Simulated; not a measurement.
Related calculations, starting from KCdCO3F (P-6m2).

```
K Cd C O F
1.0
     5.13240    0.00000    0.00000
    -2.56620    4.44479    0.00000
     0.00000    0.00000    4.43240
K Cd C O F
1 1 1 3 1
Direct
  0.00000 0.00000 0.00000
  0.66667 0.33333 0.50000
  0.33333 0.66667 0.50000
  0.18790 0.37579 0.50000
  0.18790 0.81210 0.50000
  0.62421 0.81210 0.50000
  0.66667 0.33333 0.00000
```

Geometry: measured cell, ions relaxed with PBE. The runs that relaxed it are not among those shown.

Gaps on one mesh (6×6×6 mesh, 421 empty bands, screening to 150 eV, PAW set soft_1 files) as the start is changed. Program: an electronic-structure code.

```tsv
run	exact-exchange fraction	start gap (eV)	G0W0 gap (eV)
PBE	0	1.834	3.865
PBE with 5 % screened exact exchange	0.05	2.178	4.089
PBE with 15 % screened exact exchange	0.15	2.890	4.510
PBE with 30 % screened exact exchange	0.3	4.013	5.084
PBE with 35 % screened exact exchange	0.35	4.399	5.262
```

Fit the last column against the exact-exchange fraction by a straight line and predict the withheld run, PBE with 20 % screened exact exchange (exact-exchange fraction = 0.2). How good is the prediction?

Least squares: the means are x = 0.17 and y = 4.562 eV; Σ(x − x̄)(y − ȳ) = 0.3702 and Σ(x − x̄)² = 0.093, so the slope is 3.981.

G0W0: 3.885 +3.9805 x eV, with an r.m.s. residual of 0.017 eV. It predicts 4.682 eV; the run gave 4.708 eV, a miss of +0.026 eV, 2 % of the range of the series. The prediction is good.

The start's gap rises by 7.34 eV per unit and the G0W0 gap by 3.98 eV, 54 % of it: G0W0 removes part of the dependence on its start, not all.

Limits: not at the basis limit; d shell near the gap, gap tends to lie low; no spin-orbit coupling.

Wall times in the study that this comes from, which may hold more runs than are used here (G0W0, KCdCO3F, 7 atoms, k-mesh 6×6×6, cutoff 420 eV, 421 empty bands, screening cutoff 150 eV, contour deformation), all on 1 × NVIDIA H100 80GB HBM3 (shared by up to 6 runs) with 2 threads of AMD EPYC 7R13 (Zen 3), shared host:

| level | runs | wall time |
| --- | --- | --- |
| PBE | 1 | 2 min |
| PBE-type hybrid | 5 | 2.6 to 3.5 min each |

[Paths, hosts, dates, memory and timing lines, banners, echoed tables and standing remarks are left out of the program output.]

[Logs are printed without paths, hosts, clocks, repeated set-up lines and the standing remarks that a program may print on its own settings, such as how far it seeks lower states.]

[Runs of the session that timed out or met a known fault of the program may be left out.]

[Cells called generated may have been cut or substituted from an entry of the Crystallography Open Database or the Materials Project.]

[Hosts, paths, dates, database ids (printed as entryN), source tags and the programs' standing remarks are cut or masked in the printed files.]
